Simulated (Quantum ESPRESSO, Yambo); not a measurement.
# Quasiparticle gap of SnS2 (P-3m1) in Yambo, part 2 of 3

How does a plane-wave GW calculation on SnS2 (P-3m1) run from the first input to the gap?

Quantum ESPRESSO 7.5 and Yambo 5.3.0; PBE and many-body steps on it, plane waves. Known limits of the many-body steps: not at the basis limit; no spin-orbit coupling.

So far. Step 2 (Ground state): The gap is indirect, with the least direct gap 0.44 eV higher. Step 3 (Bands along the symmetry lines): The gap is 1.368 eV, −0.076 eV from the run before at this level.

### Step 4. Empty states on the mesh, 6×6×4 mesh, 117 bands

Level of this step: DFT, PBE, plane waves, norm-conserving pseudopotentials (Quantum ESPRESSO).

The sums over transitions need many empty states on a uniform mesh; this step solves for them.

The input, pw.in:

```
&control
  calculation = 'nscf'
  prefix = 'x'
  outdir = 'o'
  pseudo_dir = 'pseudo'
/
&system
  ibrav = 0
  nat = 3
  ntyp = 2
  ecutwfc = 84.0
  nbnd = 117
  force_symmorphic = .true.
/
&electrons
  conv_thr = 1e-9
  electron_maxstep = 80
  diago_full_acc = .true.
  diago_thr_init = 5e-6
/
ATOMIC_SPECIES
  Sn 118.71 Sn.upf
  S 32.06 S.upf
CELL_PARAMETERS angstrom
  3.6455998776 0.0000000284 0.0000000000
  -1.8227999634 3.1571820918 0.0000000000
  0.0000000000 0.0000000000 5.8934000000
ATOMIC_POSITIONS crystal
  Sn 0.0000000000 0.0000000000 0.0000000000
  S 0.3333333333 0.6666666667 0.2527495579
  S 0.6666666667 0.3333333333 0.7472504421
K_POINTS automatic
  6 6 4 0 0 0
```

Started as:

```bash
OMP_NUM_THREADS=1 mpirun -n 4 pw.x -nk 4 -in pw.in > pw.out
```

Output:

```text
[banner, memory and clock lines left out]
Program PWSCF v.7.5 starts

     Atomic positions and unit cell read from directory:
     o/x.save/

     Message from routine setup:
     using ibrav=0 with symmetry is DISCOURAGED, use correct ibrav instead

     G-vector sticks info

     bravais-lattice index     =            0
     lattice parameter (alat)  =       6.8892  a.u.
     unit-cell volume          =     457.7530 (a.u.)^3
     number of atoms/cell      =            3
     number of atomic types    =            2
     number of electrons       =        34.00
     number of Kohn-Sham states=          117
     kinetic-energy cutoff     =      84.0000  Ry
     charge density cutoff     =     336.0000  Ry
     Exchange-correlation= PBE
                           (   1   4   3   4   0   0   0)

     celldm(1)=   6.889185  celldm(2)=   0.000000  celldm(3)=   0.000000
     celldm(4)=   0.000000  celldm(5)=   0.000000  celldm(6)=   0.000000

     crystal axes: (cart. coord. in units of alat)
               a(1) = (   1.000000   0.000000   0.000000 )
               a(2) = (  -0.500000   0.866025   0.000000 )
               a(3) = (   0.000000   0.000000   1.616579 )

     reciprocal axes: (cart. coord. in units 2 pi/alat)
               b(1) = (  1.000000  0.577350 -0.000000 )
               b(2) = ( -0.000000  1.154701  0.000000 )
               b(3) = (  0.000000 -0.000000  0.618590 )
     Pseudo is Norm-conserving + core correction, Zval = 22.0
     Generated using ONCVPSP code by D. R. Hamann
     Using radial grid of 1628 points,  6 beta functions with:
     Pseudo is Norm-conserving + core correction, Zval =  6.0
     Generated using ONCVPSP code by D. R. Hamann
     Using radial grid of 1146 points,  6 beta functions with:
     Sn               22.00   118.71000     Sn( 1.00)
     S                 6.00    32.06000     S ( 1.00)

     12 Sym. Ops., with inversion, found

   Cartesian axes

     site n.     atom                  positions (alat units)
         1        Sn     tau(   1) = (   0.0000000   0.0000000   0.0000000  )
         2        S      tau(   2) = (  -0.0000000   0.5773503   0.4085896  )
         3        S      tau(   3) = (   0.5000000   0.2886751   1.2079893  )

     number of k points=    24
                       cart. coord. in units 2pi/alat
        k(    1) = (   0.0000000   0.0000000   0.0000000), wk =   0.0138889
        k(    2) = (   0.0000000   0.0000000   0.1546476), wk =   0.0277778
        k(    3) = (   0.0000000   0.0000000  -0.3092951), wk =   0.0138889
[...]
[... 12 further rows ...]
        k(   23) = (  -0.0000000   0.3849002  -0.1546476), wk =   0.0833333
        k(   24) = (  -0.1666667   0.4811252  -0.1546476), wk =   0.1666667

     Dense  grid:    47651 G-vectors     FFT dimensions: (  45,  45,  72)

     The potential is recalculated from file :
     o/x.save/charge-density

     Starting wfcs are   21 randomized atomic wfcs +   96 random wfcs

     Band Structure Calculation

     End of band structure calculation

          k = 0.0000 0.0000 0.0000 (  5931 PWs)   bands (ev):

  -121.4968 -77.2761 -77.2761 -77.2676 -13.5095 -13.5095 -13.4680 -13.4415
   -13.4415  -6.3001  -4.2810   1.7480   6.8768   6.8768   7.1263   7.1263
     7.4434   9.3638  11.1719  12.9221  12.9221  16.3131  16.9771  16.9771
[...]
[... 3 further rows ...]
[...]
72.6554  73.1009  73.1009  73.2911  73.5791

          k = 0.0000 0.0000 0.1546 (  5918 PWs)   bands (ev):

[...]
[... 3 further rows ...]
[...]
70.5327  71.2148  71.7363  72.1155  73.0082

          k = 0.0000 0.0000-0.3093 (  5936 PWs)   bands (ev):

[...]
51.8001  51.9774  51.9774  53.9377  53.9377  54.1223  54.8375  55.6018
     [... 3 further rows ...]
    67.3782  68.4685  68.4685  68.6907  68.6907  69.1680  69.6139  69.8941
    69.8941  70.1089  71.1854  71.3827  73.0943

          k =-0.0000 0.1925 0.0000 (  5917 PWs)   bands (ev):

     [... further k-points ...]

     highest occupied, lowest unoccupied level (ev):     7.4434    8.8877

     XML data file, pseudopotentials, collected wavefunctions
```

It took 39 s on 4 MPI ranks of Arm Neoverse V1, shared host; peak memory 0.44 GiB.

This step gave:

```yaml
gap: 1.444 eV
k_of_the_valence_top: 0, 0, 0
k_of_the_conduction_bottom: 0, -0.5, 0.25
least_direct_gap: 1.885 eV
k_points_computed: 24
lowest_point_of_the_top_converged_band_above_the_valence_top: 65.5648 eV
```

On this mesh the gap is 1.444 eV.

### Step 5. Conversion and set-up

This step: Yambo 5.3.0; conversion and set-up on PBE, plane waves, norm-conserving pseudopotentials.

The states are converted to the many-body program's format and the q mesh is built.

Started as:

```bash
(cd o/x.save; p2y > p2y.log; mv SAVE ../..); yambo > setup.log
```

Output:

```text
 Yambo, version 5.3.0

 [02] CORE Variables Setup
 =========================

  [02.01] Unit cells
  ==================

  Cell kind             :  HCP
  Atoms in the cell     :  Sn  S
  number of Sn atoms    :  1
  number of S  atoms    :  2

  List of atomic masses
  Mass of Sn    :  118.7100
  Mass of S     :  32.06000

  List of atomic coordinates    : [cc]
  Sn1       :  0.000000  0.000000  0.000000  order 1
  S1       : -0.313360E-7   3.97747      2.81485     order 2
  S2       :  3.444593  1.988737  8.322062  order 3

  Alat factors          :   6.88919   5.96621  11.13691 [a.u.]
  Direct lattice volume :  457.7530 [a.u.]
  Direct lattice vectors:  A[ 1 ]  A[ 2 ]  A[ 3 ]
   A[ 1 ]:   1.00000     0.899536E-8   0.00000     [iru]
    6.88919     0.536682E-7   0.00000     [cc]
   A[ 2 ]: -0.500000  1.000000  0.000000  [iru]
  -3.444593  5.966209  0.000000  [cc]
   A[ 3 ]:  0.000000  0.000000  1.000000  [iru]
    0.00000   0.00000  11.13691  [cc]

  Recip. lattice volume :  0.541887 [a.u.]
  Recip. lattice vectors:  B[ 1 ]  B[ 2 ]  B[ 3 ]
   B[ 1 ]:  1.000000  0.500000  0.000000  [iku]
   0.912036  0.526564 -0.000000  [cc]
   B[ 2 ]: -0.899536E-8   1.00000      0.00000     [iku]
  -0.820410E-8   1.05313      0.00000     [cc]
   B[ 3 ]:  0.000000  0.000000  1.000000  [iku]
   0.000000 -0.000000  0.564177  [cc]

  [02.02] Symmetries
  ==================

  Inversion symmetry    : yes
  Spatial inversion     : yes
  Inversion index       :   7
  K-space Time-reversal : no
  Magnetic symmetries   : no
  Group table correct   : yes
  Symmetries units      :  [cc]

   [S  1]:   1.0000      0.31582E-24   0.0000      0.18567E-15   1.0000       0.0000       0.0000       0.0000       1.0000
   [S  2]:   1.00000     0.155804E-7   0.00000     0.155835E-7  -1.00000      0.00000      0.00000      0.00000     -1.00000
   [S  3]: -0.500000  0.866025  0.000000 -0.866025 -0.500000  0.000000  0.000000  0.000000  1.000000
[...]
[S 11]:  0.500000  0.866025  0.000000  0.866025 -0.500000  0.000000  0.000000  0.000000  1.000000
   [S 12]:  0.500000 -0.866025  0.000000 -0.866025 -0.500000  0.000000  0.000000  0.000000  1.000000

  [02.03] Reciprocal space
  ========================

  nG shells         :  2195
  nG charge         :   47651
  nG WFs            :   7293
  nC WFs            :   6000
  G-vecs. in first 80 shells:  [ Number ]
     1    3    9   11   23   35   37   43   55
    67   73   85   97   99  111  123  135  147
   159  161  185  197  221  233  245  251  263
[...]
941   965   977   989  1001  1013  1015  1039
  ...
  Shell energy in first 80 shells:  [ mHa ]
[...]
9509.23      9611.09      9755.38      10016.4      10185.4      10305.0      10536.3      10633.2      10695.4
    10720.2      10740.0      11172.8      11187.7      11419.0      11645.3      11680.0      11804.5      11849.1
[...]
K [14]         [rlu]:  0.166667  0.166667  0.250000
         WF components:   5949
  [... 9 further k-points ...]
  K [24]         [rlu]: -0.166667  0.500000 -0.250000
         WF components:   5959

  [02.05] Energies & Occupations
  ==============================

  [X] === General ===
  [X] Electronic Temperature                        :  0.000000  0.000000 [eV K]
  [X] Bosonic    Temperature                        :  0.000000  0.000000 [eV K]
  [X] Finite Temperature mode                       : no
  [X] El. density                                   :  0.50124E+24 [cm-3]
  [X] Fermi Level                                   :  7.443394 [eV]

  [X] === Gaps and Widths ===
  [X] Conduction Band Min                           :  1.444298 [eV]
  [X] Valence Band Max                              :  0.000000 [eV]
  [X] Filled Bands                                  :  17
  [X] Empty Bands                                   :   18  117
  [X] Direct Gap                                    :  1.885129 [eV]
  [X] Direct Gap localized at k                     :  11
  [X] Indirect Gap                                  :  1.444298 [eV]
  [X] Indirect Gap between kpts                     :   1  11
  [X] Last valence band width                       :  1.427714 [eV]
  [X] 1st conduction band width                     :  1.684421 [eV]

  E @ K [ 1]:  [eV]
  -128.9401  -84.7195  -84.7195  -84.7109  -20.9529  -20.9529  -20.9114  -20.8849
[...]
occ @ K [ 1]
[...]
E @ K [ 2]:  [eV]
[...]
occ @ K [ 2]
[...]
E @ K [ 3]:  [eV]
[...]
occ @ K [ 3]
[...]
E @ K [ 8]:  [eV]
[...]
occ @ K [ 8]
[...]
E @ K [ 9]:  [eV]
[...]
occ @ K [ 9]
[...]
E @ K [10]:  [eV]
[...]
occ @ K [10]
[...]
E @ K [11]:  [eV]
[...]
occ @ K [11]
[...]
E @ K [12]:  [eV]
[...]
occ @ K [12]
[...]
E @ K [13]:  [eV]
[...]
occ @ K [13]
[...]
E @ K [14]:  [eV]
[...]
occ @ K [14]
[...]
[... 9 further k-points ...]
  E @ K [24]:  [eV]
[...]
occ @ K [24]
[...]
0.000000  0.000000  0.000000  0.000000  0.000000  0.000000  0.000000  0.000000
   0.000000  0.000000  0.000000  0.000000  0.000000  0.000000  0.000000  0.000000

 [03] Transferred momenta grid and indexing
 ==========================================

 IBZ Q-points                                      :  24
 BZ  Q-points                                      :  144

 K/Q-points units:
 rlu = crystal or reduced units; cc = cartesian coordinates; iku = interal k-units

 Q [ 1]         [rlu]:  0.000000  0.000000  0.000000
 Q [ 2]         [rlu]:  0.000000  0.000000  0.250000
 Q [ 3]         [rlu]:  0.000000  0.000000 -0.500000
[...]
Q [ 8]         [rlu]:  0.71465E-16  0.33333      0.25000
 Q [ 9]         [rlu]:  0.71465E-16  0.33333     -0.50000
 Q [10]         [rlu]: -0.10720E-15 -0.50000       0.0000
     [... 12 further rows ...]
 Q [23]         [rlu]:  0.71465E-16  0.33333     -0.25000
 Q [24]         [rlu]: -0.166667  0.500000 -0.250000

  [03.01] X indexes
  =================

   [03.01.01] Sigma indexes
   ========================

 [06] Game Over & Game summary
```

[end of part 2 of 3]

[Paths, hosts, dates, memory and timing lines, banners, echoed tables and standing remarks are left out of the program output.]

[Logs are printed without paths, hosts, clocks, repeated set-up lines and the standing remarks that a program may print on its own settings, such as how far it seeks lower states.]

[Runs of the session that timed out or met a known fault of the program may be left out.]

[Hosts, paths, dates, database ids (printed as entryN), source tags and the programs' standing remarks are cut or masked in the printed files.]
